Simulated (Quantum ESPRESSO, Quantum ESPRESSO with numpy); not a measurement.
## BeS: electron mobility, acoustic against temperature, fitted and tested on a withheld row

The database entry behind the starting cell differs from later determinations by our own check (0.1 to 0.3 % short, probably kX units), so it need not match the best structure at ambient conditions.

System: BeS, 1 Be and 1 S in the cell, space group F-43m. Cell as run: a = 3.429, b = 3.429, c = 3.429 Å, angles 60.0, 60.0, 60.0°, 2 atoms. From the study “What limits the mobility in BeS”.

Method: DFT PBEsol, scalar-relativistic, plane waves, PseudoDojo norm-conserving pseudopotentials (Quantum ESPRESSO 7.5). Settings shared by all rows: cutoff 88 Ry, fixed occupations. The continuum model cannot tell whether a carrier traps itself on a few atoms, as holes do in many halides and oxides. Two models stand side by side: the polaron model dresses the carrier and counts polar modes alone, while the relaxation-time model keeps the bare mass and adds acoustic and impurity scattering, so their mobilities need not agree. Hellwarth's formula also reads low where kT is well under the phonon energy, by about 3kT/2ħω. These are closed-form models on parabolic, isotropic bands, good for trends.

Models at n = N_ionised = 1e16 cm^-3; no intervalley or optical deformation scattering.

The table, with one value held back:

```csv
temperature (K),"electron mobility, acoustic (cm²/Vs)"
100,12200
150,6650
200,4320
300,2350
400,1530
500,?
700,660
```

Q: What electron mobility, acoustic should the row at temperature = 500 K hold? Fit a suitable law to the other rows.

**Law.** Phonon-limited mobilities often follow a power of the temperature over a limited range, a straight line of ln μ against ln T. Only rows from 200 K up are used. In symbols, ln μ = c0 + c1 ln T, with electron mobility, acoustic in cm²/Vs.

**Fit.** Least squares on 4 rows: the means are 5.88617 for ln T and 7.4896 for ln μ; the sums about the means are Sxx = 0.832076 and Sxy = -1.24756. So c1 = Sxy/Sxx = -1.4993 and c0 = 7.4896 − c1 × 5.88617 = 16.315.

```csv
temperature (K),ln T,ln μ,computed,fit,computed − fit
200,5.2983,8.3710,4320,4321.1,-1.1
300,5.7038,7.7622,2350,2352.6,-2.6
400,5.9915,7.3330,1530,1528.4,1.6
700,6.5511,6.4922,660,660.5,-0.5
```

The exponent is c1 = -1.5, so μ goes as T^-1.5 over this range. This recovers the T^(−3/2) law that the deformation-potential formula has built in.

**Prediction.** At temperature = 500 K, ln T = 6.2146, the fit gives ln μ = 6.9975, so the law predicts 1093.8 cm²/Vs. The computed value is 1090 cm²/Vs, 3.8 below the prediction (0.4 % of it). The row lies between fitted rows, so this is an interpolation.

Wall times in the study that this comes from, which may hold more runs than are used here (PBEsol, BeS, 2 atoms, cutoff 88 Ry), on shared hosts:

| program | run | k-mesh | dense mesh | hardware | runs | wall time |
| --- | --- | --- | --- | --- | --- | --- |
| Quantum ESPRESSO's pw.x | SCF | 6×6×6 | – | 4 MPI ranks of Intel Xeon Platinum 8488C (Sapphire Rapids) | 5 | 2.6 to 3.7 s each |
| Quantum ESPRESSO's pw.x | SCF | 8×8×8 | – | 4 MPI ranks of Intel Xeon Platinum 8488C (Sapphire Rapids) | 1 | 3.9 s |
| Quantum ESPRESSO's pw.x | states at fixed density | 24×24×24 | 24×24×24 | 4 MPI ranks of Intel Xeon Platinum 8488C (Sapphire Rapids) | 1 | 32 s |
| Quantum ESPRESSO's pw.x | bands at fixed density | – | – | 4 MPI ranks of Intel Xeon Platinum 8488C (Sapphire Rapids) | 7 | 1.6 to 9.9 s each |
| Quantum ESPRESSO's pw.x | relaxation of atoms | 6×6×6 | – | 4 MPI ranks of Intel Xeon Platinum 8488C (Sapphire Rapids) | 2 | 8.6 to 8.8 s each |
| Quantum ESPRESSO's ph.x | phonons by linear response | 8×8×8 | – | 4 MPI ranks of Intel Xeon Platinum 8488C (Sapphire Rapids) | 1 | 34 s |
| Quantum ESPRESSO's dynmat.x | zone-centre modes, IR and Raman | 8×8×8 | – | 1 thread of Intel Xeon Platinum 8488C (Sapphire Rapids) | 2 | 0.6 to 0.61 s each |

Each time is that of one step. Some steps read the files of earlier runs, which need not all be listed here.

[Launcher and loader lines and one remark on files are left out of these logs.]

[Logs are printed without paths, hosts, clocks, repeated set-up lines and the standing remarks that a program may print on its own settings, such as how far it seeks lower states.]

[Hosts, paths, dates, database ids (printed as entryN), source tags and the programs' standing remarks are cut or masked in the printed files.]
